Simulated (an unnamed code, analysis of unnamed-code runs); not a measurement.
# H_P in BP (F-43m), charge 0

Wanted: the geometry of H_P at charge 0 in BP (F-43m), and the states that it brings. We take a cell of 54 host atoms with 1 P taken out and 1 H put in.

Calculated with the unnamed code; plane-wave PAW DFT, PBE; relaxation and single points of a defect supercell.

## 1. Starting point

The cell holds 54 atoms: 27 B, 26 P and 1 H. Cell: a = 9.648 Å, b = 9.648 Å, c = 9.648 Å, α = 60.0°, β = 60.0°, γ = 60.0°. It derives from BP (space group F-43m). Nearest the centre at fractional (0.250, 0.583, 0.583): H10 at 0.00 Å, B35 at 1.97 Å, B17 at 1.97 Å, B29 at 1.97 Å, B33 at 1.97 Å, P16 at 3.22 Å, P14 at 3.22 Å, P6 at 3.22 Å.

As a file:

```xyz
54
Lattice="0.0000 6.8221 6.8221 6.8221 0.0000 6.8221 6.8221 6.8221 0.0000" Properties=species:S:1:pos:R:3 pbc="T T T"
B     0.0000    0.0000    0.0000
P     3.4111    3.4111    3.4111
B     2.2740    2.2740    0.0000
P     5.6851    5.6851    3.4111
B     4.5481    4.5481    0.0000
P     7.9592    7.9592    3.4111
B     2.2740    0.0000    2.2740
P     5.6851    3.4111    5.6851
B     4.5481    2.2740    2.2740
H     7.9592    5.6851    5.6851
B     6.8221    4.5481    2.2740
P    10.2332    7.9592    5.6851
B     4.5481    0.0000    4.5481
P     7.9592    3.4111    7.9592
B     6.8221    2.2740    4.5481
P    10.2332    5.6851    7.9592
B     9.0962    4.5481    4.5481
P    12.5073    7.9592    7.9592
B     0.0000    2.2740    2.2740
P     3.4111    5.6851    5.6851
B     2.2740    4.5481    2.2740
P     5.6851    7.9592    5.6851
B     4.5481    6.8221    2.2740
P     7.9592   10.2332    5.6851
B     2.2740    2.2740    4.5481
P     5.6851    5.6851    7.9592
B     4.5481    4.5481    4.5481
P     7.9592    7.9592    7.9592
B     6.8221    6.8221    4.5481
P    10.2332   10.2332    7.9592
B     4.5481    2.2740    6.8221
P     7.9592    5.6851   10.2332
B     6.8221    4.5481    6.8221
P    10.2332    7.9592   10.2332
B     9.0962    6.8221    6.8221
P    12.5073   10.2332   10.2332
B     0.0000    4.5481    4.5481
P     3.4111    7.9592    7.9592
B     2.2740    6.8221    4.5481
P     5.6851   10.2332    7.9592
B     4.5481    9.0962    4.5481
P     7.9592   12.5073    7.9592
B     2.2740    4.5481    6.8221
P     5.6851    7.9592   10.2332
B     4.5481    6.8221    6.8221
P     7.9592   10.2332   10.2332
B     6.8221    9.0962    6.8221
P    10.2332   12.5073   10.2332
B     4.5481    4.5481    9.0962
P     7.9592    7.9592   12.5073
B     6.8221    6.8221    9.0962
P    10.2332   10.2332   12.5073
B     9.0962    9.0962    9.0962
P    12.5073   12.5073   12.5073
```

The host's dielectric constants go in as inputs: 9.31 for the electrons alone, 9.42 with the ions, computed on the host (DFPT, PBEsol, on the r2SCAN cell), and a cell off the functional's own equilibrium shifts the ionic part.

The cell's shortest repeat is 9.6 Å.

The total moment is held at 2 μB.

## 2. Relaxing the atoms, PBE

Each atom starts 0.05 Å or so off its site in a random direction: a symmetric start keeps its symmetry, and would miss off-centre moves and Jahn–Teller distortions. Forces are taken at the zone centre alone. The moment is locked at 2 μB to get this spin state; other moments, where tried, are runs of their own.

q0_M2.relax_smeared/input.yaml

```yaml
crystal:
  lattice:
    - [0.0, 2.27404919, 2.27404919]
    - [2.27404919, 0.0, 2.27404919]
    - [2.27404919, 2.27404919, 0.0]
  atoms:
    - { symbol: B, position: [0.0, 0.0, 0.0] }
    - { symbol: P, position: [0.75, 0.75, 0.75] }
  supercell: [3, 3, 3]
  defects: [{ substitution: { at: 9, symbol: H } }]
basis:
  ecutwfc: 420
  xc_grid: 2
hamiltonian:
  xc: pbe
  pseudopotentials: { kind: paw, paw: { folder: soft_1 } }
kpoints:
  mp_grid: { grid: [1, 1, 1] }
magnetization:
  spin_polarized: true
  initial_magnetization: 2
  spin_locking: { lock_magnetization: hard }
scf:
  occupations: { method: fermi_dirac, width: 0.01 }
  max_iter: 80
output:
  forces: true
  charged_corrections: { epsilon: 9.31, static_epsilon: 9.42 }
relax:
  f_tol: 0.01
  max_steps: 80
  random_displacement: { amplitude: 0.05, seed: 3559 }
checkpoint:
  write: "../q0_M2.relax_smeared.run"
  compress: false
  write_wavefunctions: true
  write_every: 100000
```

The run is started by

```sh
$ dft run input.yaml --threads 4 --pin off --max-ram 7536MiB --backend cpu --events-out ev --progress --plain --runs-dir out
```

Numbers of over 12 decimals in the logs are rounded to 6 here.

The log of the run:

```text
[... repeated set-up lines and file paths are left out, and long positions are rounded to six places ...]
Engine: dft, aarch64-unknown-linux-gnu
Pseudopotentials: kind: paw
Pseudopotential: B, paw, valence charge 3, recommended cutoff 420 eV (normal), soft_1/B.paw
Pseudopotential: P, paw, valence charge 5, recommended cutoff 420 eV (normal), soft_1/P.paw
Pseudopotential: H, paw, valence charge 1, recommended cutoff 420 eV (normal), soft_1/H.paw
Functional definition: PBE
  parameter kappa = 0.804
  parameter beta = 0.066725
  exchange = pbe_x(kappa = kappa, mu = beta*pi^2/3)
  correlation = pbe_c(beta = beta)
Crystal: 54 atoms, lattice volume = 635.029 Å³
Basis set: ecut = 420 eV, 12339 PW (Γ), exchange–correlation on 144×144×144 points (8 copies of the dense FFT grid, shifted against one another)
Bands: 161, of which v1, the nominal top of the filled ones, is band 106 counted from 1 (105 counted from 0)
Symmetry: 1 space group operations
k-points: 1
Non-local potential: B, projectors of the file, l = 0: 2, l = 1: 2, l = 2: 1
Non-local potential: P, projectors of the file, l = 0: 2, l = 1: 2, l = 2: 1
Non-local potential: H, projectors of the file, l = 0: 2, l = 1: 1
PAW form: soft (Blöchl's): semilocal exchange-correlation on the pseudo side does not see the compensation charge
PAW one-centre angular grid: B, 110 points (default); XC on 64 Gauss nodes
PAW one-centre angular grid: P, 110 points (default); XC on 64 Gauss nodes
PAW one-centre angular grid: H, 110 points (default); XC on 64 Gauss nodes
Starting moments: Σ|m| = 2 μB on 54 of 54 sites
Initial wavefunctions: pseudopotential atomic-orbital guess
Functional: x = pbe(κ = 0.804, μ = 0.219515), c = pbe(β = 0.066725)
SCF iter   1: F=—  HF=-23892.479249 eV  |F-HF|=—  |Δ(HF+E_count)|=         —  Δρ=4.70e-2 (↑4.70e-2 ↓4.66e-2)  dr2=6.09e1  dr2_m=1.87e-1  M=2.000 μB ∫|m|=2.006 μB  β_m=0.30  ethr=3.10e-3  ⟨swp⟩=8.0  Hψ=1636  notcnv=0  defer=2
preconditioner: auto → Resta (q_TF=auto, 2.272 Å⁻¹)  ε∞=5.4  [insulator: Δε(μ)=0.121 eV  Ē_g=10.276 eV  σ=0.010 eV  W_gap=1.00  n_scr=136 (ndim 8)  ℏωp=21.5 eV  f_vac=0.000  D(μ)=0.47/eV (n_scr^D=0)  ε∞_Penn≈5.4]
spin=Collinear: Resta preconditioning applied to the charge; magnetization (m = ρ↑ − ρ↓) channel mixes plain (no charge-response kernel on spin).
SCF iter   2: F=—  HF=-23881.310789 eV  |F-HF|=—  |Δ(HF+E_count)|=    1.12e1  Δρ=3.14e-2 (↑3.14e-2 ↓3.14e-2)  dr2=2.61e1  dr2_m=7.64e-2  M=2.000 μB ∫|m|=2.019 μB  β_m=0.58  ethr=3.10e-3  ⟨swp⟩=2.0  Hψ=551  notcnv=0  defer=91
SCF iter   3: F=—  HF=-23873.501874 eV  |F-HF|=—  |Δ(HF+E_count)|=    7.81e0  Δρ=6.87e-3 (↑6.87e-3 ↓5.89e-3)  dr2=1.18e0  dr2_m=2.43e-2  M=2.000 μB ∫|m|=2.155 μB  β_m=0.70  ethr=3.10e-3  ⟨swp⟩=3.0  Hψ=469  notcnv=0  defer=91
SCF iter   4: F=—  HF=-23873.492648 eV  |F-HF|=—  |Δ(HF+E_count)|=   9.23e-3  Δρ=7.22e-3 (↑7.22e-3 ↓1.82e-3)  dr2=1.12e0  dr2_m=5.93e-2  M=2.000 μB ∫|m|=2.205 μB  β_m=0.57  ethr=5.55e-4  ⟨swp⟩=3.0  Hψ=539  notcnv=0  defer=94
SCF iter   5: F=—  HF=-23873.449014 eV  |F-HF|=—  |Δ(HF+E_count)|=   4.36e-2  Δρ=2.58e-3 (↑2.58e-3 ↓1.11e-3)  dr2=1.18e-1  dr2_m=7.81e-3  M=2.000 μB ∫|m|=2.238 μB  β_m=0.58  ethr=5.30e-4  ⟨swp⟩=2.5  Hψ=291  notcnv=0  defer=94
SCF iter   6: F=—  HF=-23873.464815 eV  |F-HF|=—  |Δ(HF+E_count)|=   1.58e-2  Δρ=1.21e-3 (↑1.21e-3 ↓6.07e-4)  dr2=2.28e-2  dr2_m=1.70e-3  M=2.000 μB ∫|m|=2.249 μB  β_m=0.68  ethr=5.56e-5  ⟨swp⟩=3.0  Hψ=368  notcnv=0  defer=94
SCF iter   7: F=—  HF=-23873.473655 eV  |F-HF|=—  |Δ(HF+E_count)|=   8.84e-3  Δρ=6.57e-4 (↑6.57e-4 ↓2.20e-4)  dr2=7.52e-3  dr2_m=5.83e-4  M=2.000 μB ∫|m|=2.259 μB  β_m=0.63  ethr=1.07e-5  ⟨swp⟩=2.5  Hψ=389  notcnv=0  defer=94
SCF iter   8: F=—  HF=-23873.474392 eV  |F-HF|=—  |Δ(HF+E_count)|=   7.37e-4  Δρ=1.77e-4 (↑1.77e-4 ↓7.83e-5)  dr2=2.91e-4  dr2_m=5.67e-5  M=2.000 μB ∫|m|=2.262 μB  β_m=0.71  ethr=3.55e-6  ⟨swp⟩=2.5  Hψ=332  notcnv=0  defer=94
SCF iter   9: F=—  HF=-23873.474958 eV  |F-HF|=—  |Δ(HF+E_count)|=   5.66e-4  Δρ=1.09e-4 (↑1.09e-4 ↓2.81e-5)  dr2=1.21e-4  dr2_m=2.35e-5  M=2.000 μB ∫|m|=2.265 μB  β_m=0.85  ethr=1.37e-7  ⟨swp⟩=2.0  Hψ=494  notcnv=0  defer=94
SCF iter  10: F=—  HF=-23873.474991 eV  |F-HF|=—  |Δ(HF+E_count)|=   3.27e-5  Δρ=9.42e-5 (↑9.42e-5 ↓1.05e-5)  dr2=1.13e-4  dr2_m=1.49e-5  M=2.000 μB ∫|m|=2.265 μB  β_m=0.92  ethr=5.69e-8  ⟨swp⟩=2.0  Hψ=388  notcnv=0  defer=94
SCF iter  11: F=—  HF=-23873.474998 eV  |F-HF|=—  |Δ(HF+E_count)|=   7.30e-6  Δρ=6.00e-5 (↑6.00e-5 ↓5.08e-6)  dr2=5.03e-5  dr2_m=5.80e-6  M=2.000 μB ∫|m|=2.265 μB  β_m=0.96  ethr=5.34e-8  ⟨swp⟩=2.0  Hψ=309  notcnv=0  defer=94
SCF iter  12: F=—  HF=-23873.475000 eV  |F-HF|=—  |Δ(HF+E_count)|=   1.87e-6  Δρ=1.50e-5 (↑1.50e-5 ↓2.05e-6)  dr2=2.86e-6  dr2_m=3.72e-7  M=2.000 μB ∫|m|=2.265 μB  β_m=0.98  ethr=2.37e-8  ⟨swp⟩=2.0  Hψ=400  notcnv=0  defer=94
SCF iter  13: F=—  HF=-23873.475000 eV  |F-HF|=—  |Δ(HF+E_count)|=   3.71e-7  Δρ=4.03e-6 (↑4.03e-6 ↓1.03e-6)  dr2=2.32e-7  dr2_m=2.67e-8  M=2.000 μB ∫|m|=2.265 μB  β_m=0.99  ethr=1.18e-9  ⟨swp⟩=4.0  Hψ=855  notcnv=0
SCF iter  14: F=-23873.475000 eV  HF=-23873.475000 eV  |F-HF|=3.43e-8  |Δ(HF+E_count)|=   1.50e-8  Δρ=1.95e-6 (↑1.95e-6 ↓4.05e-7)  dr2=5.72e-8  dr2_m=6.59e-9  M=2.000 μB ∫|m|=2.265 μB  ethr=1.09e-10  ⟨swp⟩=3.0  Hψ=544  notcnv=0
SCF 1 converged in 14 iterations: F = -23873.475000 eV  dr2 = 5.72e-8
  greatest PAW one-centre occupation: 0.756 electrons in one spin orbital (limit 2), on the P atom at site 5 (counted from 0), in its partial waves of l = 0
relax step   1: F+E_penalty+E_count = -23873.47500028 eV  Δ(F+E_penalty+E_count) = +0.000e0 eV  max|allowed force component| = 1.802e0 eV/Å  Δτ_max = 0.0000 Å  (14 SCF iters, dr2 threshold 2.50e-6 eV, accepted)
[... the SCF cycles and remarks between the steps are left out from here to the last step ...]
relax step   2: F+E_penalty+E_count = -23875.06455769 eV  Δ(F+E_penalty+E_count) = -1.590e0 eV  max|allowed force component| = 1.066e0 eV/Å  Δτ_max = 0.1948 Å  (11 SCF iters, dr2 threshold 1.00e-4 eV, accepted)
relax step   3: F+E_penalty+E_count = -23875.66481437 eV  Δ(F+E_penalty+E_count) = -6.003e-1 eV  max|allowed force component| = 9.937e-1 eV/Å  Δτ_max = 0.1917 Å  (9 SCF iters, dr2 threshold 7.10e-5 eV, accepted)
relax step   4: F+E_penalty+E_count = -23875.98317790 eV  Δ(F+E_penalty+E_count) = -3.184e-1 eV  max|allowed force component| = 6.588e-1 eV/Å  Δτ_max = 0.1951 Å  (8 SCF iters, dr2 threshold 1.00e-4 eV, accepted)
relax step   5: F+E_penalty+E_count = -23876.11865911 eV  Δ(F+E_penalty+E_count) = -1.355e-1 eV  max|allowed force component| = 4.341e-1 eV/Å  Δτ_max = 0.1978 Å  (6 SCF iters, dr2 threshold 1.00e-4 eV, accepted)
relax step   6: F+E_penalty+E_count = -23876.33415061 eV  Δ(F+E_penalty+E_count) = -2.155e-1 eV  max|allowed force component| = 8.781e-1 eV/Å  Δτ_max = 0.1954 Å  (9 SCF iters, dr2 threshold 8.18e-5 eV, accepted)
relax step   7: F+E_penalty+E_count = -23876.58364092 eV  Δ(F+E_penalty+E_count) = -2.495e-1 eV  max|allowed force component| = 9.507e-1 eV/Å  Δτ_max = 0.1961 Å  (10 SCF iters, dr2 threshold 1.00e-4 eV, accepted)
relax step   8: F+E_penalty+E_count = -23876.81979471 eV  Δ(F+E_penalty+E_count) = -2.362e-1 eV  max|allowed force component| = 7.159e-1 eV/Å  Δτ_max = 0.1905 Å  (9 SCF iters, dr2 threshold 1.00e-4 eV, accepted)
relax step   9: F+E_penalty+E_count = -23876.91101705 eV  Δ(F+E_penalty+E_count) = -9.122e-2 eV  max|allowed force component| = 2.549e-1 eV/Å  Δτ_max = 0.2000 Å  (8 SCF iters, dr2 threshold 1.00e-4 eV, accepted)
relax step  10: F+E_penalty+E_count = -23876.92063353 eV  Δ(F+E_penalty+E_count) = -9.616e-3 eV  max|allowed force component| = 1.101e-1 eV/Å  Δτ_max = 0.0913 Å  (8 SCF iters, dr2 threshold 8.23e-6 eV, accepted)
relax step  11: F+E_penalty+E_count = -23876.92182755 eV  Δ(F+E_penalty+E_count) = -1.194e-3 eV  max|allowed force component| = 1.001e-1 eV/Å  Δτ_max = 0.0163 Å  (8 SCF iters, dr2 threshold 1.54e-6 eV, accepted)
relax step  12: F+E_penalty+E_count = -23876.92402493 eV  Δ(F+E_penalty+E_count) = -2.197e-3 eV  max|allowed force component| = 2.469e-2 eV/Å  Δτ_max = 0.0216 Å  (8 SCF iters, dr2 threshold 1.87e-6 eV, accepted)
relax step  13: F+E_penalty+E_count = -23876.92424641 eV  Δ(F+E_penalty+E_count) = -2.215e-4 eV  max|allowed force component| = 8.919e-3 eV/Å  Δτ_max = 0.0092 Å  (8 SCF iters, accepted)
relax step  14: F+E_penalty+E_count = -23876.92431906 eV  Δ(F+E_penalty+E_count) = -7.265e-5 eV  max|allowed force component| = 8.200e-3 eV/Å  Δτ_max = 0.0014 Å  (8 SCF iters, accepted)
relax step  15: F+E_penalty+E_count = -23876.92452338 eV  Δ(F+E_penalty+E_count) = -2.043e-4 eV  max|allowed force component| = 3.736e-2 eV/Å  Δτ_max = 0.0097 Å  (9 SCF iters, accepted)
relax step  16: F+E_penalty+E_count = -23876.92463985 eV  Δ(F+E_penalty+E_count) = -1.165e-4 eV  max|allowed force component| = 2.133e-2 eV/Å  Δτ_max = 0.0014 Å  (6 SCF iters, dr2 threshold 1.18e-6 eV, accepted)
relax step  17: F+E_penalty+E_count = -23876.92476755 eV  Δ(F+E_penalty+E_count) = -1.277e-4 eV  max|allowed force component| = 3.805e-3 eV/Å  Δτ_max = 0.0071 Å  (8 SCF iters, dr2 threshold 1.48e-7 eV, accepted)
iter 1 solved again at ethr=1.00e-12 eV; its pass at ethr=3.10e-3 eV (dr2=1.42e-9 eV) is discarded
SCF iter   1: F=—  HF=-23876.924768 eV  |F-HF|=—  |Δ(HF+E_count)|=         —  Δρ=3.63e-7 (↑3.63e-7 ↓2.67e-7)  dr2=1.41e-9  dr2_m=3.89e-10  M=2.000 μB ∫|m|=2.222 μB  β_m=0.30  ethr=1.00e-12  ⟨swp⟩=3.0  Hψ=1151  notcnv=0  defer=94
SCF iter   2: F=-23876.924768 eV  HF=-23876.924768 eV  |F-HF|=4.26e-10  |Δ(HF+E_count)|=  4.33e-10  Δρ=2.63e-7 (↑2.63e-7 ↓2.06e-7)  dr2=6.21e-10  dr2_m=2.21e-10  M=2.000 μB ∫|m|=2.222 μB  ethr=1.00e-12  ⟨swp⟩=1.5  Hψ=331  notcnv=0
SCF 18 converged in 2 iterations: F = -23876.924768 eV  dr2 = 6.21e-10
relax step  18: F+E_penalty+E_count = -23876.92476756 eV  Δ(F+E_penalty+E_count) = -4.766e-10 eV  max|allowed force component| = 3.804e-3 eV/Å  Δτ_max = 0.0000 Å  (2 SCF iters, accepted)
NSCF: frozen V_eff on 1 k-points
the band table was solved once a step of the walk had ended and its energy, with any forces and stress, was formed, with the checks that follow a solve (1889 applications of the Hamiltonian). They found nothing against the state; [...]
SCF converged after 2 iterations
Magnetization: 2.0000 μB (107.0000 up, 105.0000 down)
Absolute magnetization: 2.2294 μB (∫|ρ↑−ρ↓|, with the PAW one-centre terms)
Spin contamination: 0.0143 ħ² per cell (⟨S²⟩ above its minimum at these occupations)
Per-site moments (μB) at R_I (Å): [(0.010071, 0.810173), (0.00343013, 0.811592), (0.0093235, 0.808843), [... 51 left out ...]
Free energy (F): -23876.924768 eV
Harris-Foulkes:  -23876.924768 eV  (|F-HF|=4.26e-10)
Internal energy: -23876.923925 eV  (E = F + TS)
E sigma→0 (E₀):  -23876.924346 eV
Entropy (-TS):   -0.000843 eV (-0.016 meV/atom)
Fermi energy:    9.754801 (↑ 10.067500, ↓ 9.057702) eV
--- Per-component energies (eV) ---
  E_band       = 531.881963
  E_kinetic    = 3240.243299
  E_local      = -1927.513113  (includes V_loc(G=0)·N_el)
  E_nonlocal   = 1035.901013
  E_hartree    = 565.599943
  E_xc         = -2819.992598
  E_vxc        = -2678.799113  (∫ρ·V_xc dr)
  E_paw        = -16622.793187  (= ΣΔE_a)
  E_vpaw       = -269.149202  (= ΣTr[D̂ρ^β])
  E_aug_tail   = -0.000852  (compensation charges beyond the density's cutoff)
  E_ewald      = -7348.368429
  E_smearing   = -0.000843  (= −TS)
  E_closure    = 0.000000  (closes the sum)
  Σ components = -23876.924768   (vs F -23876.924768, Δ=0.00e0)
--- Forces (eV/Å), atoms counted from 1 ---
  atom   1  B      0.00043577    -0.00075173    -0.00031930
  atom   2  P      0.00050181     0.00004179     0.00078828
  [... 1 atom left out ...]
  atom   4  P     -0.00183652     0.00001845     0.00093165
  [... 3 atoms left out ...]
  atom   8  P     -0.00219740    -0.00093231     0.00130838
  [... 1 atom left out ...]
  atom  10  H     -0.00044773     0.00044911    -0.00020577
  [... 3 atoms left out ...]
  atom  14  P     -0.00193137    -0.00014271     0.00021844
  [... 1 atom left out ...]
  atom  16  P     -0.00083194    -0.00132888    -0.00017228
  atom  17  B     -0.00199947     0.00135962     0.00005488
  [... 8 atoms left out ...]
  atom  26  P     -0.00316280    -0.00229307     0.00207993
  [... 2 atoms left out ...]
  atom  29  B      0.00119620    -0.00027141     0.00057013
  [... 3 atoms left out ...]
  atom  33  B      0.00082370    -0.00103992     0.00149240
  [... 1 atom left out ...]
  atom  35  B      0.00014663     0.00077780     0.00164471
  [... 19 atoms left out ...]
  max |Σ_I F_I| component: 9.04e-6 eV/Å
--- Band table (eV) ---
  k-point 0 ↑: bands = ["-6.5018", "-4.7215", "-4.7091", "-4.6848", [... 153 left out ...] "15.2541", "15.3647", "16.4993", "16.8836"]
  k-point 0 ↓: bands = ["-6.4649", "-4.6744", "-4.6531", "-4.6520", [... 153 left out ...] "15.3532", "15.4857", "16.5918", "17.0079"]
--- Relaxed structure (18 steps of the walk, 18 accepted, 0 SCFs on fresh bases) ---
  F+E_penalty+E_count = -23876.92476756 eV   max|allowed force component| = 3.804e-3 eV/Å
  atoms:
    - { symbol: B, position: [-0.000800, 0.002229, -0.000352] }
    - { symbol: P, position: [0.249790, 0.252225, 0.249095] }
    [... 1 atom left out ...]
    - { symbol: P, position: [0.248364, 0.253501, 0.582232] }
    [... 3 atoms left out ...]
    - { symbol: P, position: [0.247732, 0.584319, 0.252572] }
    [... 1 atom left out ...]
    - { symbol: H, position: [0.282885, 0.479986, 0.621190] }
    [... 3 atoms left out ...]
    - { symbol: P, position: [0.248279, 0.919807, 0.250824] }
    [... 1 atom left out ...]
    - { symbol: P, position: [0.248218, 0.920489, 0.582101] }
    - { symbol: B, position: [-0.045997, 0.684456, 0.681741] }
    [... 8 atoms left out ...]
    - { symbol: P, position: [0.582537, 0.584309, 0.252624] }
    [... 2 atoms left out ...]
    - { symbol: B, position: [0.336231, 0.325172, 0.669545] }
    [... 3 atoms left out ...]
    - { symbol: B, position: [0.345678, 0.681228, 0.294548] }
    [... 1 atom left out ...]
    - { symbol: B, position: [0.346798, 0.684246, 0.681619] }
    [... 19 atoms left out ...]
```

It took 2 min on 4 threads of Arm Neoverse V1, shared host; peak memory 1 GiB; 7.6 min of CPU time.

Relaxation path:

```
step  energy less that of the first step (eV)  largest force component (eV/Å)
   1                                   0.0000                          1.8019
   2                                  -1.5896                          1.0658
   3                                  -2.1898                          0.9937
   4                                  -2.5082                          0.6588
   5                                  -2.6437                          0.4341
   6                                  -2.8592                          0.8781
   7                                  -3.1086                          0.9507
   8                                  -3.3448                          0.7159
   9                                  -3.4360                          0.2549
  10                                  -3.4456                          0.1101
  11                                  -3.4468                          0.1001
  12                                  -3.4490                          0.0247
  13                                  -3.4492                          0.0089
  14                                  -3.4493                          0.0082
  15                                  -3.4495                          0.0374
  16                                  -3.4496                          0.0213
  17                                  -3.4498                          0.0038
  18                                  -3.4498                          0.0038
```

The atoms that moved most (Å, from the sites as typed, ahead of the random displacement, the mean shift of all atoms taken out):

```
atom      dx      dy      dz  length
 H10  -0.452   0.483  -0.485   0.821
 B17   0.219  -0.210  -0.197   0.362
 B35   0.217   0.195   0.207   0.358
 B33  -0.170  -0.179   0.179   0.306
 B29  -0.041   0.040  -0.040   0.070
 P52   0.013  -0.010   0.020   0.025
 P16   0.012  -0.020   0.009   0.025
 P26   0.019   0.013  -0.003   0.024
```

The largest force component ends at 0.0038 eV/Å, within the tolerance of 0.01 eV/Å. The energy fell by 3.45 eV, counted from the randomly displaced start.

Neighbours of H10 at the end:

```
atom  distance (Å)
 B29         1.220
  P6         2.574
  P4         2.589
 P22         2.589
 B33         2.686
 B35         2.707
 B17         2.709
 P48         3.300
 P12         3.301
 P46         3.316
 P28         3.317
  P8         3.326
 P26         3.327
```

Among the atoms that came to bonding distance: B29–H10 1.22 Å (from 1.97).

(Part 1 of 2 ends here.)

[Logs are printed without paths, hosts, clocks, repeated set-up lines and the standing remarks that a program may print on its own settings, such as how far it seeks lower states.]

[Hosts, paths, dates, database ids (printed as entryN), source tags and the programs' standing remarks are cut or masked in the printed files.]

[A defect's name tells the site on which it was built; relaxed atoms can leave that site.]

[For some hosts the program warned that the k-mesh of the response run may be too coarse for force constants and the static dielectric constant; such warnings are not shown here.]
